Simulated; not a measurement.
**The substitutional impurity Si_Mg in MgO (Fm-3m) at charge 0**

One charge state (0) of a substitutional impurity in MgO (Fm-3m), run in a cell of 54 host atoms with 1 Mg taken out and 1 Si put in.

Calculated with an electronic-structure code; plane-wave PAW DFT, r2SCAN; relaxation and single points of a defect supercell.

## Step 1: The structure

The cell holds 54 atoms: 26 Mg, 27 O and 1 Si. Its edges and angles: a = 8.925 Å, b = 8.925 Å, c = 8.925 Å, α = 60.0°, β = 60.0°, γ = 60.0°. It derives from MgO (space group Fm-3m). Nearest the centre at fractional (0.667, 0.667, 0.333): Si51 at 0.00 Å, O28 at 2.10 Å, O44 at 2.10 Å, O32 at 2.10 Å, O34 at 2.10 Å, O46 at 2.10 Å, O50 at 2.10 Å, Mg9 at 2.98 Å.

The host's dielectric constants go in as inputs: 3.24 for the electrons alone, 10.37 with the ions, from a response run on this crystal (DFPT, PBEsol) at that run's own cell.

The cell's shortest repeat is 8.9 Å.

## Step 2: Relaxation, r2SCAN

Random displacements of about 0.05 Å break the site symmetry at the start, so that the relaxation can reach a distorted minimum if there is one. Forces are taken at one point at (¼, ¼, ¼).

Contents of q0.relax/input.yaml:

```yaml
crystal:
  lattice:
    - [0.0, 6.31124291, 6.31124291]
    - [6.31124291, 0.0, 6.31124291]
    - [6.31124291, 6.31124291, 0.0]
  atoms:
    - { symbol: Mg, position: [0.0, 0.0, 0.0] }
    - { symbol: O, position: [0.16666667, 0.16666667, 0.16666667] }
    - { symbol: Mg, position: [0.0, 0.0, 0.33333333] }
    - { symbol: O, position: [0.16666667, 0.16666667, 0.5] }
    - { symbol: Mg, position: [0.0, 0.0, 0.66666667] }
    - { symbol: O, position: [0.16666667, 0.16666667, 0.83333333] }
    - { symbol: Mg, position: [0.0, 0.33333333, 0.0] }
    - { symbol: O, position: [0.16666667, 0.5, 0.16666667] }
    - { symbol: Mg, position: [0.0, 0.33333333, 0.33333333] }
    - { symbol: O, position: [0.16666667, 0.5, 0.5] }
    - { symbol: Mg, position: [0.0, 0.33333333, 0.66666667] }
    - { symbol: O, position: [0.16666667, 0.5, 0.83333333] }
    - { symbol: Mg, position: [0.0, 0.66666667, 0.0] }
    - { symbol: O, position: [0.16666667, 0.83333333, 0.16666667] }
    - { symbol: Mg, position: [0.0, 0.66666667, 0.33333333] }
    - { symbol: O, position: [0.16666667, 0.83333333, 0.5] }
    - { symbol: Mg, position: [0.0, 0.66666667, 0.66666667] }
    - { symbol: O, position: [0.16666667, 0.83333333, 0.83333333] }
    - { symbol: Mg, position: [0.33333333, 0.0, 0.0] }
    - { symbol: O, position: [0.5, 0.16666667, 0.16666667] }
    - { symbol: Mg, position: [0.33333333, 0.0, 0.33333333] }
    - { symbol: O, position: [0.5, 0.16666667, 0.5] }
    - { symbol: Mg, position: [0.33333333, 0.0, 0.66666667] }
    - { symbol: O, position: [0.5, 0.16666667, 0.83333333] }
    - { symbol: Mg, position: [0.33333333, 0.33333333, 0.0] }
    - { symbol: O, position: [0.5, 0.5, 0.16666667] }
    - { symbol: Mg, position: [0.33333333, 0.33333333, 0.33333333] }
    - { symbol: O, position: [0.5, 0.5, 0.5] }
    - { symbol: Mg, position: [0.33333333, 0.33333333, 0.66666667] }
    - { symbol: O, position: [0.5, 0.5, 0.83333333] }
    - { symbol: Mg, position: [0.33333333, 0.66666667, 0.0] }
    - { symbol: O, position: [0.5, 0.83333333, 0.16666667] }
    - { symbol: Mg, position: [0.33333333, 0.66666667, 0.33333333] }
    - { symbol: O, position: [0.5, 0.83333333, 0.5] }
    - { symbol: Mg, position: [0.33333333, 0.66666667, 0.66666667] }
    - { symbol: O, position: [0.5, 0.83333333, 0.83333333] }
    - { symbol: Mg, position: [0.66666667, 0.0, 0.0] }
    - { symbol: O, position: [0.83333333, 0.16666667, 0.16666667] }
    - { symbol: Mg, position: [0.66666667, 0.0, 0.33333333] }
    - { symbol: O, position: [0.83333333, 0.16666667, 0.5] }
    - { symbol: Mg, position: [0.66666667, 0.0, 0.66666667] }
    - { symbol: O, position: [0.83333333, 0.16666667, 0.83333333] }
    - { symbol: Mg, position: [0.66666667, 0.33333333, 0.0] }
    - { symbol: O, position: [0.83333333, 0.5, 0.16666667] }
    - { symbol: Mg, position: [0.66666667, 0.33333333, 0.33333333] }
    - { symbol: O, position: [0.83333333, 0.5, 0.5] }
    - { symbol: Mg, position: [0.66666667, 0.33333333, 0.66666667] }
    - { symbol: O, position: [0.83333333, 0.5, 0.83333333] }
    - { symbol: Mg, position: [0.66666667, 0.66666667, 0.0] }
    - { symbol: O, position: [0.83333333, 0.83333333, 0.16666667] }
    - { symbol: Si, position: [0.66666667, 0.66666667, 0.33333333] }
    - { symbol: O, position: [0.83333333, 0.83333333, 0.5] }
    - { symbol: Mg, position: [0.66666667, 0.66666667, 0.66666667] }
    - { symbol: O, position: [0.83333333, 0.83333333, 0.83333333] }
  host:
    repeats: [3, 3, 3]
    atoms:
      - { symbol: Mg, position: [0.0, 0.0, 0.0] }
      - { symbol: O, position: [0.5, 0.5, 0.5] }
basis:
  ecutwfc: 500
  xc_grid: 2
hamiltonian:
  xc: r2scan
  pseudopotentials: { kind: paw, paw: { folder: soft_1 } }
kpoints:
  mp_grid: { grid: [1, 1, 1], shift: [0.25, 0.25, 0.25] }
scf:
  occupations: { method: fixed }
  max_iter: 100
output:
  forces: true
  charged_corrections:
    epsilon: 3.24
    static_epsilon: 10.37
    defect_position: [0.666667, 0.666667, 0.333333]
relax:
  f_tol: 0.02
  max_steps: 80
  random_displacement: { amplitude: 0.05, seed: 535 }
checkpoint:
  write: "../q0.relax.run"
  compress: false
  write_wavefunctions: true
  write_every: 100000
```

On the command line:

```
$ dft run input.yaml --threads 4 --pin off --max-ram 7536MiB --backend cpu --events-out ev --progress --plain --runs-dir out
```

Numbers of over 12 decimals in the logs are rounded to 6 here.

Log:

```text
[... repeated set-up lines and file paths are left out, and long positions are rounded to six places ...]
Engine: dft, aarch64-unknown-linux-gnu
Pseudopotentials: kind: paw
Pseudopotential: Mg, paw, valence charge 10, recommended cutoff 500 eV (meta_gga), soft_1/Mg.paw
Pseudopotential: O, paw, valence charge 6, recommended cutoff 500 eV (meta_gga), soft_1/O.paw
Pseudopotential: Si, paw, valence charge 4, recommended cutoff 500 eV (meta_gga), soft_1/Si.paw
Functional definition: r2SCAN
  parameter k0 = 0.174
  parameter k1 = 0.065
  parameter a1 = 4.9479
  exchange = r2scan_x(k0 = k0, k1 = k1, a1 = a1)
  correlation = r2scan_c
Crystal: 54 atoms, lattice volume = 502.776 Å³
Basis set: ecut = 500 eV, 12675 PW (Γ), exchange–correlation on 144×144×144 points (8 copies of the dense FFT grid, shifted against one another)
Bands: 267, of which v1, the nominal top of the filled ones, is band 213 counted from 1 (212 counted from 0)
Symmetry: 1 space group operations
k-points: 1
Non-local potential: Mg, projectors of the file, l = 0: 3, l = 1: 2, l = 2: 1
Non-local potential: O, projectors of the file, l = 0: 2, l = 1: 2, l = 2: 1
Non-local potential: Si, projectors of the file, l = 0: 2, l = 1: 2, l = 2: 1
PAW form: soft (Blöchl's): semilocal exchange-correlation on the pseudo side does not see the compensation charge
PAW frozen core: Mg, regenerated for the run's functional (the file was generated under x = pbe(κ = 0.804, μ = 0.219515), c = pbe(β = 0.066725))
PAW frozen core: O, regenerated for the run's functional (the file was generated under x = pbe(κ = 0.804, μ = 0.219515), c = pbe(β = 0.066725))
PAW frozen core: Si, regenerated for the run's functional (the file was generated under x = pbe(κ = 0.804, μ = 0.219515), c = pbe(β = 0.066725))
PAW one-centre angular grid: Mg, 302 points (default); XC on 224 Gauss nodes
PAW one-centre angular grid: O, 302 points (default); XC on 160 Gauss nodes
PAW one-centre angular grid: Si, 302 points (default); XC on 160 Gauss nodes
Initial density: superposition of atomic densities (chi_scale 0.1, normalization cell, long waves kept (reshape's long-wave potential 0.19 eV rms))
Initial wavefunctions: pseudopotential atomic-orbital guess
Functional: x = r2scan, c = r2scan; τ floored in thin density (d = 2e-4 eV/Å³)
SCF iter   1: F=—  HF=-66149.660604 eV  |F-HF|=—  |Δ(HF+E_count)|=         —  Δρ=8.00e-2  dr2=2.37e1  dr2_τ=1.98e0  ethr=3.10e-3  ⟨swp⟩=5.0  Hψ=766  notcnv=0  defer=52
preconditioner: auto → Resta (q_TF=auto, 2.654 Å⁻¹)  ε∞=3.1  [insulator: Δε(μ)=1.514 eV  Ē_g=17.070 eV  n_scr=168 (ndim 8)  ℏωp=24.5 eV  f_vac=0.000  ε∞_Penn≈3.1]
SCF iter   2: F=—  HF=-66155.094729 eV  |F-HF|=—  |Δ(HF+E_count)|=    5.43e0  Δρ=4.10e-2  dr2=5.14e0  dr2_τ=3.02e-1  ethr=3.10e-3  ⟨swp⟩=3.0  Hψ=477  notcnv=0  defer=49
SCF iter   3: F=—  HF=-66158.557438 eV  |F-HF|=—  |Δ(HF+E_count)|=    3.46e0  Δρ=1.45e-2  dr2=7.01e-1  dr2_τ=9.03e-2  ethr=1.21e-3  ⟨swp⟩=3.0  Hψ=475  notcnv=0  defer=50
SCF iter   4: F=—  HF=-66158.937138 eV  |F-HF|=—  |Δ(HF+E_count)|=   3.80e-1  Δρ=5.21e-3  dr2=9.60e-2  dr2_τ=1.53e-2  ethr=1.64e-4  ⟨swp⟩=3.0  Hψ=332  notcnv=0  defer=52
SCF iter   5: F=—  HF=-66158.947990 eV  |F-HF|=—  |Δ(HF+E_count)|=   1.09e-2  Δρ=1.01e-3  dr2=2.94e-3  dr2_τ=3.53e-4  ethr=2.25e-5  ⟨swp⟩=2.0  Hψ=395  notcnv=0  defer=52
SCF iter   6: F=—  HF=-66158.952309 eV  |F-HF|=—  |Δ(HF+E_count)|=   4.32e-3  Δρ=3.08e-4  dr2=2.52e-4  dr2_τ=1.81e-5  ethr=6.91e-7  ⟨swp⟩=2.0  Hψ=328  notcnv=0  defer=52
SCF iter   7: F=—  HF=-66158.952700 eV  |F-HF|=—  |Δ(HF+E_count)|=   3.91e-4  Δρ=1.20e-4  dr2=4.92e-5  dr2_τ=6.36e-6  ethr=5.91e-8  ⟨swp⟩=2.0  Hψ=326  notcnv=0  defer=52
SCF iter   8: F=-66158.952693 eV  HF=-66158.952692 eV  |F-HF|=1.33e-6  |Δ(HF+E_count)|=   7.77e-6  Δρ=2.15e-5  dr2=1.22e-6  dr2_τ=1.83e-7  ethr=2.35e-9  ⟨swp⟩=4.0  Hψ=780  notcnv=0
SCF 1 converged in 8 iterations: F = -66158.952693 eV  dr2 = 1.22e-6
  greatest PAW one-centre occupation: 1.000 electrons in one spin orbital (limit 2), on the Mg atom at site 10 (counted from 0), in its partial waves of l = 0
relax step   1: F+E_penalty+E_count = -66158.95269341 eV  Δ(F+E_penalty+E_count) = +0.000e0 eV  max|allowed force component| = 1.016e0 eV/Å  Δτ_max = 0.0000 Å  (8 SCF iters, dr2 threshold 1.00e-5 eV, accepted)
[... the SCF cycles and remarks between the steps are left out from here to the last step ...]
relax step   2: F+E_penalty+E_count = -66159.61015455 eV  Δ(F+E_penalty+E_count) = -6.575e-1 eV  max|allowed force component| = 6.037e-1 eV/Å  Δτ_max = 0.0530 Å  (6 SCF iters, dr2 threshold 6.45e-5 eV, accepted)
relax step   3: F+E_penalty+E_count = -66159.87301640 eV  Δ(F+E_penalty+E_count) = -2.629e-1 eV  max|allowed force component| = 1.835e-1 eV/Å  Δτ_max = 0.0499 Å  (6 SCF iters, dr2 threshold 2.28e-5 eV, accepted)
relax step   4: F+E_penalty+E_count = -66159.91125651 eV  Δ(F+E_penalty+E_count) = -3.824e-2 eV  max|allowed force component| = 9.738e-2 eV/Å  Δτ_max = 0.0187 Å  (6 SCF iters, dr2 threshold 3.11e-6 eV, accepted)
relax step   5: F+E_penalty+E_count = -66159.91680875 eV  Δ(F+E_penalty+E_count) = -5.552e-3 eV  max|allowed force component| = 1.037e-1 eV/Å  Δτ_max = 0.0075 Å  (5 SCF iters, dr2 threshold 8.77e-7 eV, accepted)
relax step   6: F+E_penalty+E_count = -66159.92058796 eV  Δ(F+E_penalty+E_count) = -3.779e-3 eV  max|allowed force component| = 1.909e-1 eV/Å  Δτ_max = 0.0160 Å  (5 SCF iters, dr2 threshold 3.03e-6 eV, accepted)
relax step   7: F+E_penalty+E_count = -66159.92658641 eV  Δ(F+E_penalty+E_count) = -5.998e-3 eV  max|allowed force component| = 3.303e-1 eV/Å  Δτ_max = 0.0308 Å  (4 SCF iters, dr2 threshold 3.64e-5 eV, accepted)
relax step   8: F+E_penalty+E_count = -66159.93022670 eV  Δ(F+E_penalty+E_count) = -3.640e-3 eV  max|allowed force component| = 3.666e-1 eV/Å  Δτ_max = 0.0107 Å  (4 SCF iters, dr2 threshold 1.00e-4 eV, accepted)
relax step   9: F+E_penalty+E_count = -66159.93642183 eV  Δ(F+E_penalty+E_count) = -6.195e-3 eV  max|allowed force component| = 4.304e-1 eV/Å  Δτ_max = 0.0172 Å  (4 SCF iters, dr2 threshold 1.00e-4 eV, accepted)
relax step  10: F+E_penalty+E_count = -66159.94211566 eV  Δ(F+E_penalty+E_count) = -5.694e-3 eV  max|allowed force component| = 4.693e-1 eV/Å  Δτ_max = 0.0121 Å  (4 SCF iters, dr2 threshold 1.00e-4 eV, accepted)
relax step  11: F+E_penalty+E_count = -66159.94664539 eV  Δ(F+E_penalty+E_count) = -4.530e-3 eV  max|allowed force component| = 4.911e-1 eV/Å  Δτ_max = 0.0082 Å  (4 SCF iters, dr2 threshold 1.00e-4 eV, accepted)
relax step  12: F+E_penalty+E_count = -66159.98884663 eV  Δ(F+E_penalty+E_count) = -4.220e-2 eV  max|allowed force component| = 5.240e-1 eV/Å  Δτ_max = 0.0494 Å  (5 SCF iters, dr2 threshold 1.00e-4 eV, accepted)
relax step  13: F+E_penalty+E_count = -66160.09100367 eV  Δ(F+E_penalty+E_count) = -1.022e-1 eV  max|allowed force component| = 3.792e-1 eV/Å  Δτ_max = 0.1130 Å  (6 SCF iters, dr2 threshold 1.00e-4 eV, accepted)
relax step  14: F+E_penalty+E_count = -66159.91290132 eV  Δ(F+E_penalty+E_count) = +1.781e-1 eV  max|allowed force component| = 1.821e0 eV/Å  Δτ_max = 0.1957 Å  (6 SCF iters, dr2 threshold 7.53e-5 eV, rejected (line search))
relax step  15: F+E_penalty+E_count = -66160.16582729 eV  Δ(F+E_penalty+E_count) = -7.482e-2 eV  max|allowed force component| = 1.886e-1 eV/Å  Δτ_max = 0.0979 Å  (8 SCF iters, accepted)
relax step  16: F+E_penalty+E_count = -66160.17302017 eV  Δ(F+E_penalty+E_count) = -7.193e-3 eV  max|allowed force component| = 3.793e-2 eV/Å  Δτ_max = 0.0157 Å  (4 SCF iters, dr2 threshold 8.80e-6 eV, accepted)
relax step  17: F+E_penalty+E_count = -66160.17329890 eV  Δ(F+E_penalty+E_count) = -2.787e-4 eV  max|allowed force component| = 3.231e-2 eV/Å  Δτ_max = 0.0028 Å  (5 SCF iters, accepted)
SCF iter   1: F=—  HF=-66160.172864 eV  |F-HF|=—  |Δ(HF+E_count)|=         —  Δρ=1.70e-4  dr2=1.32e-4  dr2_τ=8.04e-4  ethr=3.40e-7  ⟨swp⟩=4.0  Hψ=472  notcnv=0  defer=52
SCF iter   2: F=—  HF=-66160.172889 eV  |F-HF|=—  |Δ(HF+E_count)|=   2.54e-5  Δρ=9.22e-5  dr2=2.79e-5  dr2_τ=2.73e-6  ethr=3.09e-8  ⟨swp⟩=2.0  Hψ=393  notcnv=0  defer=49
SCF iter   3: F=—  HF=-66160.173462 eV  |F-HF|=—  |Δ(HF+E_count)|=   5.73e-4  Δρ=3.38e-5  dr2=4.87e-6  dr2_τ=7.19e-7  ethr=6.56e-9  ⟨swp⟩=2.0  Hψ=428  notcnv=0  defer=49
SCF iter   4: F=—  HF=-66160.173463 eV  |F-HF|=—  |Δ(HF+E_count)|=   6.06e-7  Δρ=7.48e-6  dr2=1.80e-7  dr2_τ=2.10e-8  ethr=1.14e-9  ⟨swp⟩=2.0  Hψ=428  notcnv=0  defer=49
SCF iter   5: F=-66160.173463 eV  HF=-66160.173463 eV  |F-HF|=1.67e-9  |Δ(HF+E_count)|=   1.25e-7  Δρ=2.24e-6  dr2=1.83e-8  dr2_τ=2.57e-9  ethr=2.35e-11  ⟨swp⟩=4.0  Hψ=805  notcnv=0
SCF 18 converged in 5 iterations: F = -66160.173463 eV  dr2 = 1.83e-8
relax step  18: F+E_penalty+E_count = -66160.17346284 eV  Δ(F+E_penalty+E_count) = -1.639e-4 eV  max|allowed force component| = 7.645e-3 eV/Å  Δτ_max = 0.0036 Å  (5 SCF iters, accepted)
NSCF: frozen V_eff on 1 k-points
the band table was solved once a step of the walk had ended and its energy, with any forces and stress, was formed, with the checks that follow a solve (1110 applications of the Hamiltonian). They found nothing against the state; [...]
iter 1 solved again at ethr=4.30e-12 eV; its pass at ethr=3.10e-3 eV (dr2=1.83e-8 eV) is discarded
SCF iter   1: F=—  HF=-66160.173463 eV  |F-HF|=—  |Δ(HF+E_count)|=         —  Δρ=2.24e-6  dr2=1.82e-8  dr2_τ=2.57e-9  ethr=4.30e-12  ⟨swp⟩=1.0  Hψ=745  notcnv=0
SCF iter   2: F=-66160.173463 eV  HF=-66160.173463 eV  |F-HF|=2.40e-9  |Δ(HF+E_count)|=   3.33e-9  Δρ=1.16e-6  dr2=5.37e-9  dr2_τ=4.26e-10  ethr=4.28e-12  ⟨swp⟩=3.0  Hψ=593  notcnv=0
SCF 19 converged in 2 iterations: F = -66160.173463 eV  dr2 = 5.37e-9
NSCF: frozen V_eff on 1 k-points
the band table was solved once a step of the walk had ended and its energy, with any forces and stress, was formed, with the checks that follow a solve (786 applications of the Hamiltonian). They found nothing against the state; [...]
SCF converged after 2 iterations
Free energy (F): -66160.173463 eV
Harris-Foulkes:  -66160.173463 eV  (|F-HF|=2.40e-9)
Internal energy: -66160.173463 eV  (E = F + TS)
E sigma→0 (E₀):  -66160.173463 eV
Fermi energy:    11.467145 eV
--- Per-component energies (eV) ---
  E_band       = -8095.199924
  E_kinetic    = 6583.339320
  E_local      = -44971.993951  (includes V_loc(G=0)·N_el)
  E_nonlocal   = 6489.306154
  E_hartree    = 15070.959261
  E_xc         = -2694.600364
  E_vxc        = -3857.028505  (∫ρ·V_xc dr)
  E_paw        = -12881.946795  (= ΣΔE_a)
  E_vpaw       = -2726.079280  (= ΣTr[D̂ρ^β])
  E_aug_tail   = 0.007208  (compensation charges beyond the density's cutoff)
  E_vtau       = 245.330749  (kinetic-family band-sum trace: ∫τ·v_τ [+ j·A + Jᵃ·Aᵃ] dr)
  E_ewald      = -33753.624043
  E_core_change = -1.620253  (= ΣΔE_core)
  E_smearing   = -0.000000  (= −TS)
  E_closure    = -0.000000  (closes the sum)
  Σ components = -66160.173463   (vs F -66160.173463, Δ=0.00e0)
--- Forces (eV/Å), atoms counted from 1 ---
  atom   1  Mg     0.00062863    -0.00107319    -0.00252799
  atom   2  O     -0.00115851     0.00129540     0.00014916
  [... 25 atoms left out ...]
  atom  28  O     -0.00003426    -0.00053099     0.00191966
  [... 3 atoms left out ...]
  atom  32  O     -0.00267488     0.00057202    -0.00278980
  [... 1 atom left out ...]
  atom  34  O     -0.00028677     0.00098683    -0.00231032
  atom  35  Mg    -0.00057832     0.00113362     0.00132738
  [... 8 atoms left out ...]
  atom  44  O      0.00440590     0.00000706    -0.00044192
  [... 1 atom left out ...]
  atom  46  O     -0.00072326    -0.00773726    -0.00093995
  atom  47  Mg     0.00082868    -0.00019018     0.00224839
  [... 2 atoms left out ...]
  atom  50  O     -0.00189114     0.00125187    -0.00072106
  atom  51  Si     0.00367016     0.00406596     0.00613879
  [... 1 atom left out ...]
  atom  53  Mg    -0.00368578    -0.00141221    -0.00024834
  [... 1 atom left out ...]
  max |Σ_I F_I| component: 5.68e-3 eV/Å
--- Band table (eV) ---
  k-point 0: bands = ["-67.4132", "-67.4091", "-67.4079", "-67.2678", [... 259 left out ...] "21.2267", "21.2401", "21.3318", "21.4080"]
--- Relaxed structure (18 steps of the walk, 17 accepted, 0 SCFs on fresh bases) ---
  F+E_penalty+E_count = -66160.17346284 eV   max|allowed force component| = 7.645e-3 eV/Å
  atoms:
    - { symbol: Mg, position: [0.000591, -0.000717, 0.000145] }
    - { symbol: O, position: [0.168881, 0.163718, 0.165913] }
    [... 25 atoms left out ...]
    - { symbol: O, position: [0.478766, 0.485537, 0.518211] }
    [... 3 atoms left out ...]
    - { symbol: O, position: [0.505387, 0.839911, 0.172659] }
    [... 1 atom left out ...]
    - { symbol: O, position: [0.504802, 0.839326, 0.482931] }
    - { symbol: Mg, position: [0.331406, 0.660332, 0.666977] }
    [... 8 atoms left out ...]
    - { symbol: O, position: [0.850963, 0.485526, 0.146012] }
    [... 1 atom left out ...]
    - { symbol: O, position: [0.850742, 0.485104, 0.518000] }
    - { symbol: Mg, position: [0.665915, 0.344067, 0.657068] }
    [... 2 atoms left out ...]
    - { symbol: O, position: [0.815668, 0.839323, 0.172066] }
    - { symbol: Si, position: [0.651886, 0.709301, 0.319173] }
    [... 1 atom left out ...]
    - { symbol: Mg, position: [0.674129, 0.660165, 0.666892] }
    [... 1 atom left out ...]
```

Run time: 2.9 min. Hardware: 4 threads of Arm Neoverse V1, shared host; peak memory 1.5 GiB; 11 min of CPU time.

The steps of the relaxation:

```csv
step,energy less that of the first step (eV),largest force component (eV/Å)
1,0.0000,1.0157
2,-0.6575,0.6037
3,-0.9203,0.1835
4,-0.9586,0.0974
5,-0.9641,0.1037
6,-0.9679,0.1909
7,-0.9739,0.3303
8,-0.9775,0.3666
9,-0.9837,0.4304
10,-0.9894,0.4693
11,-0.9940,0.4911
12,-1.0362,0.5240
13,-1.1383,0.3792
14,-0.9602,1.8215
15,-1.2131,0.1886
16,-1.2203,0.0379
17,-1.2206,0.0323
18,-1.2208,0.0076
```

Relaxation step 14 was tried and not accepted.

The atoms that moved most (Å, from the sites as typed, ahead of the random displacement, the mean shift of all atoms taken out):

```csv
atom,dx,dy,dz,length
Si51,0.176,-0.180,0.176,0.307
O46,0.016,0.227,0.016,0.228
O44,-0.226,-0.016,0.020,0.227
O28,0.020,-0.016,-0.225,0.227
O32,0.075,0.075,0.075,0.130
O34,-0.074,-0.074,0.068,0.125
O50,0.068,-0.074,-0.074,0.125
Mg37,0.013,-0.074,0.075,0.106
```

The largest force component ends at 0.0076 eV/Å, within the tolerance of 0.02 eV/Å. The energy fell by 1.22 eV, counted from the randomly displaced start.

Neighbours of Si51 at the end:

```csv
atom,distance (Å)
O32,1.855
O34,1.860
O50,1.860
O28,2.515
O44,2.515
O46,2.520
Mg21,2.834
Mg37,2.834
Mg39,2.837
```

(Part 1 of 2 ends here.)

[Logs are printed without paths, hosts, clocks, repeated set-up lines and the standing remarks that a program may print on its own settings, such as how far it seeks lower states.]

[Hosts, paths, dates, database ids (printed as entryN), source tags and the programs' standing remarks are cut or masked in the printed files.]

[A defect's name tells the site on which it was built; relaxed atoms can leave that site.]

[For some hosts the program warned that the k-mesh of the response run may be too coarse for force constants and the static dielectric constant; such warnings are not shown here.]
